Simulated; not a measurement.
## Collinear magnetic orders of MnO2

Wanted: the moments of MnO2 and the energy of each order that was tried.

Main program and level: unnamed code; LDA; plane-wave spin-polarised DFT, collinear, default PAW files, self-consistent single point.

In doubt: warnings of the run leave room for a lower electronic state (steps 3, 5), so energies may not be the lowest and differences between runs may mislead; couplings from runs with rigid moments are approximate, which bears on exchange couplings and what follows from them.

## (1) Starting point

It takes space group R-3m (No. 166, trigonal). The conventional cell has a = 2.857 Å, b = 2.857 Å, c = 13.752 Å, α = 90.00°, β = 90.00°, γ = 120.00°. Nearest to Mn lie 6 O at 1.90 Å. Nearest to O lie 3 Mn at 1.90 Å. Farther neighbours and most contacts between anions are not listed.

## (2) Run 1 (ferro +)

The first start has every moment pointing the same way.

input.yaml

```yaml
crystal:
  lattice:
    - [1.4284348394, 0.824707239, 4.5839315268]
    - [-1.4284348394, 0.824707239, 4.5839315268]
    - [0.0, -1.6494144781, 4.5839315268]
  atoms:
    - { symbol: Mn, position: [0.0, 0.0, 0.0], spin: 4.5 }
    - { symbol: O, position: [0.26436449, 0.26436449, 0.26436449] }
    - { symbol: O, position: [0.73563551, 0.73563551, 0.73563551] }
magnetization:
  spin_polarized: true
kpoints:
  mp_grid: { grid: [10, 10, 10] }
hamiltonian:
  xc: lda
scf:
  occupations: { method: fermi_dirac, width: 0.1 }
checkpoint:
  write: ground.run
  compress: false
  write_wavefunctions: false
  write_every: 100000
```

Command:

```
> dft run input.yaml --threads 2 --pin off --max-ram 5120MiB --backend cpu --events-out ev --progress --plain --runs-dir out
```

Numbers of over 12 decimals in the logs are rounded to 6 here.

Output:

```text
basis.fft_grid_basis auto: the FFT boxes are laid along the combinations [[1, 0, -1], [0, 1, -1], [0, 0, 1]] of the cell's own vectors, 2.857, 2.857 and 4.872 Å long. The dense box has 20×20×36 points. Along the cell's own vectors, as sized, it would have 36×36×36, 3.24 times as many. Of the 12 symmetry operations that the crystal satisfies within crystal.symmetry.tolerance (time reversal apart; of a slab, those that [...]
Engine: dft, aarch64-unknown-linux-gnu
Pseudopotentials: kind: paw
Pseudopotential: Mn, paw, valence charge 15, recommended cutoff 420 eV (normal), Mn.paw
Pseudopotential: O, paw, valence charge 6, recommended cutoff 420 eV (normal), O.paw
Functional definition: SPW92
  exchange = slater_x
  correlation = pw_c
Crystal: 3 atoms, lattice volume = 32.400 Å³
Basis set: ecut = 420 eV, 651 PW (Γ), FFT grids on a1−a3, a2−a3, a3
Bands: 20, of which v1, the nominal top of the filled ones, is band 14 counted from 1 (13 counted from 0)
Symmetry: 12 space group operations
Space group: R-3m (ITA 166), of the structure as read, at distance tolerance 3.2e-5 Å
Magnetic group: BNS 166.97 (UNI 1327), of the structure as read, at distance tolerance 3.2e-5 Å
k-points: 116 of 1000
Non-local potential: Mn, projectors of the file, l = 0: 3, l = 1: 2, l = 2: 3, l = 3: 1
Non-local potential: O, projectors of the file, l = 0: 2, l = 1: 2, l = 2: 1
PAW form: soft (Blöchl's): semilocal exchange-correlation on the pseudo side does not see the compensation charge
PAW frozen core: Mn, regenerated for the run's functional, and the local potential with it (the file was generated under x = pbe(κ = 0.804, μ = 0.219515), c = pbe(β = 0.066725))
PAW frozen core: O, regenerated for the run's functional, and the local potential with it (the file was generated under x = pbe(κ = 0.804, μ = 0.219515), c = pbe(β = 0.066725))
PAW one-centre angular grid: Mn, 590 points (default); XC on 64 Gauss nodes
PAW one-centre angular grid: O, 110 points (default); XC on 64 Gauss nodes
Initial density: superposition of atomic densities (chi_scale 0.1, normalization cell, long waves kept (reshape's long-wave potential 0.12 eV rms))
Starting moments: Σ|m| = 4.5 μB on 1 of 3 sites
Initial wavefunctions: pseudopotential atomic-orbital guess
Functional: x = slater, c = lda
SCF iter   1: F=—  HF=-4951.739653 eV  |F-HF|=—  |Δ(HF+E_count)|=         —  Δρ=1.11e-1 (↑5.75e-2 ↓1.11e-1)  dr2=3.50e0  dr2_m=1.63e0  M=2.986 μB ∫|m|=3.074 μB  β_m=0.30  ethr=3.10e-3  ⟨swp⟩=5.8  Hψ=20013  notcnv=0
Mixer restart at iter 1: flushing history
preconditioner: auto → none  [insulator: Δε(μ)=0.351 eV  Ē_g=13.578 eV  σ=0.100 eV  W_gap=0.70  n_scr=8 (ndim 8)  ℏωp=28.4 eV  f_vac=0.071  D(μ)=0.13/eV (n_scr^D=0)  ε∞_Penn≈5.4]
SCF iter   2: F=—  HF=-4951.915661 eV  |F-HF|=—  |Δ(HF+E_count)|=   1.76e-1  Δρ=7.86e-2 (↑7.86e-2 ↓4.63e-2)  dr2=5.03e-1  dr2_m=1.03e0  M=2.996 μB ∫|m|=3.052 μB  β_m=0.35  ethr=3.10e-3  ⟨swp⟩=3.8  Hψ=11708  notcnv=0  defer=116
SCF iter   3: F=—  HF=-4951.392277 eV  |F-HF|=—  |Δ(HF+E_count)|=   5.23e-1  Δρ=4.58e-2 (↑3.35e-2 ↓4.58e-2)  dr2=2.67e-1  dr2_m=4.00e-1  M=2.993 μB ∫|m|=3.047 μB  β_m=0.48  ethr=1.86e-3  ⟨swp⟩=3.2  Hψ=9180  notcnv=0  defer=116
SCF iter   4: F=—  HF=-4951.447293 eV  |F-HF|=—  |Δ(HF+E_count)|=   5.50e-2  Δρ=5.64e-3 (↑4.56e-3 ↓5.64e-3)  dr2=1.44e-3  dr2_m=7.39e-3  M=2.992 μB ∫|m|=3.023 μB  β_m=0.52  ethr=9.89e-4  ⟨swp⟩=2.9  Hψ=8436  notcnv=0  defer=116
SCF iter   5: F=—  HF=-4951.453393 eV  |F-HF|=—  |Δ(HF+E_count)|=   6.10e-3  Δρ=1.91e-3 (↑1.91e-3 ↓1.86e-3)  dr2=3.31e-4  dr2_m=8.26e-4  M=2.991 μB ∫|m|=3.018 μB  β_m=0.76  ethr=5.34e-6  ⟨swp⟩=2.0  Hψ=9058  notcnv=0  defer=116
SCF iter   6: F=—  HF=-4951.453991 eV  |F-HF|=—  |Δ(HF+E_count)|=   5.98e-4  Δρ=6.51e-4 (↑6.51e-4 ↓5.58e-4)  dr2=1.81e-4  dr2_m=3.70e-5  M=2.991 μB ∫|m|=3.016 μB  β_m=0.72  ethr=1.23e-6  ⟨swp⟩=2.3  Hψ=7383  notcnv=0  defer=116
SCF iter   7: F=—  HF=-4951.453918 eV  |F-HF|=—  |Δ(HF+E_count)|=   7.24e-5  Δρ=1.20e-4 (↑1.16e-4 ↓1.20e-4)  dr2=3.11e-6  dr2_m=2.86e-6  M=2.991 μB ∫|m|=3.015 μB  β_m=0.81  ethr=6.69e-7  ⟨swp⟩=2.0  Hψ=7481  notcnv=0  defer=116
SCF iter   8: F=—  HF=-4951.453923 eV  |F-HF|=—  |Δ(HF+E_count)|=   5.12e-6  Δρ=4.11e-5 (↑4.11e-5 ↓3.89e-5)  dr2=1.90e-6  dr2_m=4.99e-8  M=2.991 μB ∫|m|=3.015 μB  β_m=0.89  ethr=1.15e-8  ⟨swp⟩=2.0  Hψ=7401  notcnv=0  defer=116
SCF iter   9: F=—  HF=-4951.453924 eV  |F-HF|=—  |Δ(HF+E_count)|=   3.71e-7  Δρ=7.01e-6 (↑7.01e-6 ↓3.54e-6)  dr2=2.71e-8  dr2_m=2.62e-9  M=2.991 μB ∫|m|=3.015 μB  β_m=0.94  ethr=7.05e-9  ⟨swp⟩=2.2  Hψ=5997  notcnv=0  defer=116
SCF iter  10: F=-4951.453924 eV  HF=-4951.453924 eV  |F-HF|=1.56e-9  |Δ(HF+E_count)|=  2.76e-10  Δρ=1.30e-6 (↑9.86e-7 ↓1.30e-6)  dr2=1.64e-9  dr2_m=1.56e-11  M=2.991 μB ∫|m|=3.015 μB  ethr=1.00e-10  ⟨swp⟩=1.0  Hψ=12827  notcnv=0
SCF 1 converged in 10 iterations: F = -4951.453924 eV  dr2 = 1.64e-9
  greatest PAW one-centre occupation: 1.001 electrons in one spin orbital (limit 2), on the Mn atom at site 0 (counted from 0), in its partial waves of l = 1
SCF converged after 10 iterations
Magnetization: 2.9907 μB (14.9953 up, 12.0047 down)
Absolute magnetization: 3.0160 μB (∫|ρ↑−ρ↓|, with the PAW one-centre terms)
Spin contamination: 0.0376 ħ² per cell (⟨S²⟩ above its minimum at these occupations)
Per-site moments (μB) at R_I (Å): [(2.465183, 0.784847), (0.058384, 0.784847), (0.058384, 0.784847)]
Free energy (F): -4951.453924 eV
Harris-Foulkes:  -4951.453924 eV  (|F-HF|=1.56e-9)
Internal energy: -4951.449466 eV  (E = F + TS)
E sigma→0 (E₀):  -4951.451695 eV
Entropy (-TS):   -0.004458 eV (-1.486 meV/atom)
Fermi energy:    8.027793 eV
--- Per-component energies (eV) ---
  E_band       = -365.127476
  E_kinetic    = 646.801878
  E_local      = -3546.892378  (includes V_loc(G=0)·N_el)
  E_nonlocal   = 341.367184
  E_hartree    = 1442.834170
  E_xc         = -256.859383
  E_vxc        = -330.395936  (∫ρ·V_xc dr)
  E_paw        = -1530.785646  (= ΣΔE_a)
  E_vpaw       = -361.679559  (= ΣTr[D̂ρ^β])
  E_aug_tail   = 0.004895  (compensation charges beyond the density's cutoff)
  E_ewald      = -2048.497981
  E_core_change = 0.577796  (= ΣΔE_core)
  E_smearing   = -0.004458  (= −TS)
  E_closure    = -0.000000  (closes the sum)
  Σ components = -4951.453924   (vs F -4951.453924, Δ=0.00e0)
```

Wall time 5 s (2 threads of Arm Neoverse V1, shared host); peak memory 0.38 GiB.

Site moment by atom:

```
atom  site moment (μB)
 Mn1              2.47
  O2              0.06
  O3              0.06
```

The run ends ferromagnetic, with moments up to 2.47 μB.

## (3) Order 2, typed as antiferro q=(0,1/2,1/2) +−

Wavevectors q are in fractions of the reciprocal vectors of the first cell as typed.

Now an order with opposed moments, at the same cutoff and smearing.

The cell is doubled to 6 atoms to hold this order.

input.yaml, the sections that differ from step 2:

```yaml
crystal:
  lattice:
    - [1.4284348394, 0.824707239, 4.5839315268]
    - [-2.8568696788, 1.649414478, 9.1678630536]
    - [-1.4284348394, -0.8247072391, 9.1678630536]
  atoms:
    - { symbol: Mn, position: [0.0, 0.0, 0.0], spin: 4.5 }
    - { symbol: Mn, position: [0.0, 0.5, 0.0], spin: -4.5 }
    - { symbol: O, position: [0.26436449, 0.0, 0.26436449] }
    - { symbol: O, position: [0.26436449, 0.5, 0.26436449] }
    - { symbol: O, position: [0.73563551, 0.0, 0.73563551] }
    - { symbol: O, position: [0.73563551, 0.5, 0.73563551] }
kpoints:
  mp_grid: { grid: [10, 5, 10] }
# magnetization, hamiltonian, scf, checkpoint: as in step 2
```

Output:

```text
[...]
Crystal: 6 atoms, lattice volume = 64.801 Å³
Basis set: ecut = 420 eV, 1291 PW (Γ), FFT grids on a1, a2−a3, −2a1+a3
Bands: 38, of which v1, the nominal top of the filled ones, is band 27 counted from 1 (26 counted from 0)
Symmetry: 4 space group operations
[...]
k-points: 156 of 500
[...]
Starting moments: Σ|m| = 9 μB on 2 of 6 sites
Starting magnetic order: antiferromagnet; a translation exchanges its spin sublattices: spin-degenerate at every k-point
[...]
SCF iter   1: F=—  HF=-9903.530358 eV  |F-HF|=—  |Δ(HF+E_count)|=         —  Δρ=9.71e-2 (↑9.71e-2 ↓9.71e-2)  dr2=7.08e0  dr2_m=4.19e0  M=0.000 μB ∫|m|=5.950 μB  β_m=0.30  ethr=3.10e-3  ⟨swp⟩=5.8  Hψ=23539  notcnv=0  defer=71
[...]
spin=Collinear: Resta preconditioning applied to the charge; magnetization (m = ρ↑ − ρ↓) channel mixes plain (no charge-response kernel on spin).
SCF iter   2: F=—  HF=-9903.525224 eV  |F-HF|=—  |Δ(HF+E_count)|=   5.13e-3  Δρ=6.67e-2 (↑6.67e-2 ↓6.67e-2)  dr2=1.94e0  dr2_m=2.33e0  M=0.000 μB ∫|m|=5.905 μB  β_m=0.54  ethr=3.10e-3  ⟨swp⟩=3.7  Hψ=12754  notcnv=0  defer=258
[...]
SCF iter  11: F=-9902.901557 eV  HF=-9902.901557 eV  |F-HF|=9.36e-9  |Δ(HF+E_count)|=   8.79e-9  Δρ=2.18e-6 (↑2.18e-6 ↓2.18e-6)  dr2=1.08e-8  dr2_m=4.24e-11  M=0.000 μB ∫|m|=5.798 μB  ethr=2.17e-11  ⟨swp⟩=1.0  Hψ=16239  notcnv=0
SCF 1 converged in 11 iterations: F = -9902.901557 eV  dr2 = 1.08e-8
[...]
WARN: an SCF from ferromagnetic starting moments (-4.50, -4.50, 0.00, 0.00, 0.00, 0.00 Bohr magnetons, atom by atom) was not made, by what the run has read of turns of its moments that order reads lower: the deck asks for what bars it, or types moments that do (magnetization.spin_polarized, in the input reference, names some of the keys), or the run goes by scf.lower_state_search: light, the default, which as a rule tries one only behind a close that has lost an order of both signs, or on which an open d or half-filled 4f shell of a PAW file has lost a moment that was set nearer to Hund's than to what is left; [rest of the remark cut]
SCF converged after 11 iterations
Magnetization: 0.0000 μB (27.0000 up, 27.0000 down)
Absolute magnetization: 5.8234 μB (∫|ρ↑−ρ↓|, with the PAW one-centre terms)
[...]
Per-site moments (μB) at R_I (Å): [(2.342978, 0.784847), (-2.342978, 0.784847), (-0.010869, 0.784847), (0.010869, 0.784847), (-0.010869, 0.784847), (0.010869, 0.784847)]
Free energy (F): -9902.901557 eV
[...]
Internal energy: -9902.897130 eV  (E = F + TS)
E sigma→0 (E₀):  -9902.899344 eV
Entropy (-TS):   -0.004427 eV (-0.738 meV/atom)
Fermi energy:    7.890544 eV
[...]
```

Run time: 16 s. Hardware: 2 threads; peak memory 0.7 GiB.

Site moment by atom:

```
atom  site moment (μB)
 Mn1              2.34
 Mn2             -2.34
  O3             -0.01
  O4              0.01
  O5             -0.01
  O6              0.01
```

The run ends antiferromagnetic, with moments up to 2.34 μB, 1.05 meV an atom above the first run in free energy.

## (4) Order 3, typed as antiferro q=(1/2,1/2,1/2) +−

The density is converged from the given moments; the state reached depends on that start.

The cell is doubled to 6 atoms to hold this order.

This run holds the same structure in another cell (a 4.872 → 9.743 Å, b 9.743 → 9.315 Å, α 17.1 → 17.6°, β 30.0 → 17.1°, γ 34.1 → 17.1°).

input.yaml, the sections that differ from step 3:

```yaml
crystal:
  lattice:
    - [2.8568696788, 1.649414478, 9.1678630536]
    - [0.0, 1.649414478, 9.1678630536]
    - [1.4284348394, -0.8247072391, 9.1678630536]
  atoms:
    - { symbol: Mn, position: [0.0, 0.0, 0.0], spin: 4.5 }
    - { symbol: Mn, position: [0.5, 0.0, 0.0], spin: -4.5 }
    - { symbol: O, position: [0.867817755, 0.26436449, 0.26436449] }
    - { symbol: O, position: [0.367817755, 0.26436449, 0.26436449] }
    - { symbol: O, position: [0.632182245, 0.73563551, 0.73563551] }
    - { symbol: O, position: [0.132182245, 0.73563551, 0.73563551] }
kpoints:
  mp_grid: { grid: [5, 10, 10] }
# magnetization, hamiltonian, scf, checkpoint: as in step 3
```

Output:

```text
[...]
Crystal: 6 atoms, lattice volume = 64.801 Å³
Basis set: ecut = 420 eV, 1279 PW (Γ), FFT grids on a1−a3, a2−a3, a3
Bands: 38, of which v1, the nominal top of the filled ones, is band 27 counted from 1 (26 counted from 0)
[... 1 set-up line left out ...]
[...]
k-points: 58 of 500
[...]
Starting moments: Σ|m| = 9 μB on 2 of 6 sites
[...]
Absolute magnetization: 6.0234 μB (∫|ρ↑−ρ↓|, with the PAW one-centre terms)
[...]
Per-site moments (μB) at R_I (Å): [(2.463634, 0.784847), (-2.463634, 0.784847), (-0.057729, 0.784847), (0.057729, 0.784847), (0.057729, 0.784847), (-0.057729, 0.784847)]
Free energy (F): -9902.909565 eV
[...]
Internal energy: -9902.901707 eV  (E = F + TS)
E sigma→0 (E₀):  -9902.905636 eV
Entropy (-TS):   -0.007858 eV (-1.310 meV/atom)
Fermi energy:    8.011301 eV
[...]
[key lines of the parts left out:]
SCF converged after 11 iterations
Magnetization: 0.0000 μB (27.0000 up, 27.0000 down)
```

Run time: 6.5 s. Hardware: 2 threads; peak memory 0.48 GiB; 12 s of CPU time.

Site moment by atom:

```
atom  site moment (μB)
 Mn1              2.46
 Mn2             -2.46
  O3             -0.06
  O4              0.06
  O5              0.06
  O6             -0.06
```

The run ends antiferromagnetic, with moments up to 2.46 μB, 0.286 meV an atom below the first run in free energy.

## (5) Run 4 (antiferro q=(0,0,1/2) +−)

A self-consistent run from these starting moments shows which magnetic state they lead to.

This order needs a doubled cell of 6 atoms.

This run holds the same structure in another cell (a 9.743 → 4.872 Å, b 9.315 → 4.872 Å, c 9.315 → 9.743 Å, α 17.6 → 34.1°, β 17.1 → 34.1°, γ 17.1 → 34.1°).

input.yaml, the sections that differ from step 4:

```yaml
crystal:
  lattice:
    - [1.4284348394, 0.824707239, 4.5839315268]
    - [-1.4284348394, 0.824707239, 4.5839315268]
    - [0.0, -3.2988289562, 9.1678630536]
  atoms:
    - { symbol: Mn, position: [0.0, 0.0, 0.0], spin: 4.5 }
    - { symbol: Mn, position: [0.0, 0.0, 0.5], spin: -4.5 }
    - { symbol: O, position: [0.26436449, 0.26436449, 0.132182245] }
    - { symbol: O, position: [0.26436449, 0.26436449, 0.632182245] }
    - { symbol: O, position: [0.73563551, 0.73563551, 0.367817755] }
    - { symbol: O, position: [0.73563551, 0.73563551, 0.867817755] }
kpoints:
  mp_grid: { grid: [10, 10, 5] }
# magnetization, hamiltonian, scf, checkpoint: as in step 4
```

Output:

```text
[...]
Crystal: 6 atoms, lattice volume = 64.801 Å³
Basis set: ecut = 420 eV, 1281 PW (Γ), FFT grids on a1−a2, a2, −a1−a2+a3
Bands: 38, of which v1, the nominal top of the filled ones, is band 27 counted from 1 (26 counted from 0)
[... 1 set-up line left out ...]
[...]
k-points: 141 of 500
[...]
Starting moments: Σ|m| = 9 μB on 2 of 6 sites
[...]
Absolute magnetization: 5.8237 μB (∫|ρ↑−ρ↓|, with the PAW one-centre terms)
[...]
Per-site moments (μB) at R_I (Å): [(2.343125, 0.784847), (-2.343125, 0.784847), (0.010460, 0.784847), (-0.010460, 0.784847), (-0.010460, 0.784847), (0.010460, 0.784847)]
Free energy (F): -9902.904226 eV
[...]
Internal energy: -9902.900155 eV  (E = F + TS)
E sigma→0 (E₀):  -9902.902191 eV
Entropy (-TS):   -0.004071 eV (-0.678 meV/atom)
Fermi energy:    7.878174 eV
[...]
[key lines of the parts left out:]
SCF converged after 11 iterations
Magnetization: 0.0000 μB (27.0000 up, 27.0000 down)
```

Wall time 15 s (2 threads); peak memory 0.67 GiB; 29 s of CPU time.

The run ends antiferromagnetic, with moments up to 2.34 μB, 0.604 meV an atom above the first run in free energy.

## (6) Ranking

Lowest of the starts tried; no proof of the ground state. Ranking, by row:

```
                 typed order        final state  order kept  energy over the lowest (meV an atom)  energy (meV a magnetic atom)  largest moment (μB)  net moment (μB a cell)  atoms
antiferro q=(1/2,1/2,1/2) +-  antiferromagnetic         yes                                     0                             0                2.464                       0      6
                     ferro +      ferromagnetic         yes                                 0.286                         0.859                2.465                   2.991      3
    antiferro q=(0,0,1/2) +-  antiferromagnetic         yes                                  0.89                         2.669                2.343                       0      6
  antiferro q=(0,1/2,1/2) +-  antiferromagnetic         yes                                 1.335                         4.004                2.343                       0      6
```

## (7) Against a Heisenberg model

Couplings from a run on the lowest state (rigid moments), for some of the shells:

```
 pair  distance (Å)  mean J (meV)  range within the shell (meV)
Mn–Mn          2.86         -1.00                             0
Mn–Mn          4.87        0.0327                             0
Mn–Mn          4.95         0.189                             0
Mn–Mn          5.65        -0.129                             0
Mn–Mn          5.71         -2.19                             0
Mn–Mn          6.33       0.00339                             0
Mn–Mn          7.51        0.0111                             0
Mn–Mn          7.56         0.104                             0
```

With E = −Σ J e·e over ordered pairs, summed pair by pair out to 11.43 Å, the orders cost (meV a magnetic atom):

```
                 typed order  self-consistent  from the couplings
antiferro q=(1/2,1/2,1/2) +-              0.0                 0.0
                     ferro +              0.9                 0.9
    antiferro q=(0,0,1/2) +-              2.7                -6.5
  antiferro q=(0,1/2,1/2) +-              4.0                -4.7
```

## (8) Results

```
lowest state found                : antiferromagnetic (typed antiferro q=(1/2,1/2,1/2) +−)
largest site moment in that state : 2.46 μB
net moment a cell in that state   : 0 μB
next state                        : ferromagnetic, 0.859 meV a magnetic atom higher
```

Of the runs that finished, the antiferromagnetic state from the start «antiferro q=(1/2,1/2,1/2) +−» lies lowest, with moments up to 2.46 μB, 0.86 meV a magnetic atom below the next, a ferromagnetic state. The two lowest states lie so close that the mesh, the functional or spin–orbit coupling could swap them. The moments on Mn change by no more than 5 % between the orders, so they keep their size. A coupling run on the lowest state with moments reads a negative rotation (-53 meV a cell at q = (0.00, 0.33, -0.33) of its cell, a point of a coarse mesh), so another order, collinear or not, may lie lower; for orders in the ranking the self-consistent energies outweigh this reading. The couplings rank the orders otherwise than the self-consistent runs; why was not tested. These are free energies at a smearing of 0.1 eV.

**Limits.** Only the starts of this study were tried, which is no proof of the ground state: further patterns and wavevectors are not in the ranking. The cell is a computed entry of a database, at its computed volume; whether it is the phase that this substance takes at low temperature was not checked, so the results belong to this structure alone.

[Logs and program files are shortened in this print: banners, set-up blocks, solver, clock and traceback lines can be left out without a mark of their own.]

[Logs are printed without paths, hosts, clocks, repeated set-up lines and the standing remarks that a program may print on its own settings, such as how far it seeks lower states.]

[Hosts, paths, dates, database ids (printed as entryN), source tags and the programs' standing remarks are cut or masked in the printed files.]

[Where a cell is said to come from a database of computed structures, the database is the Materials Project.]
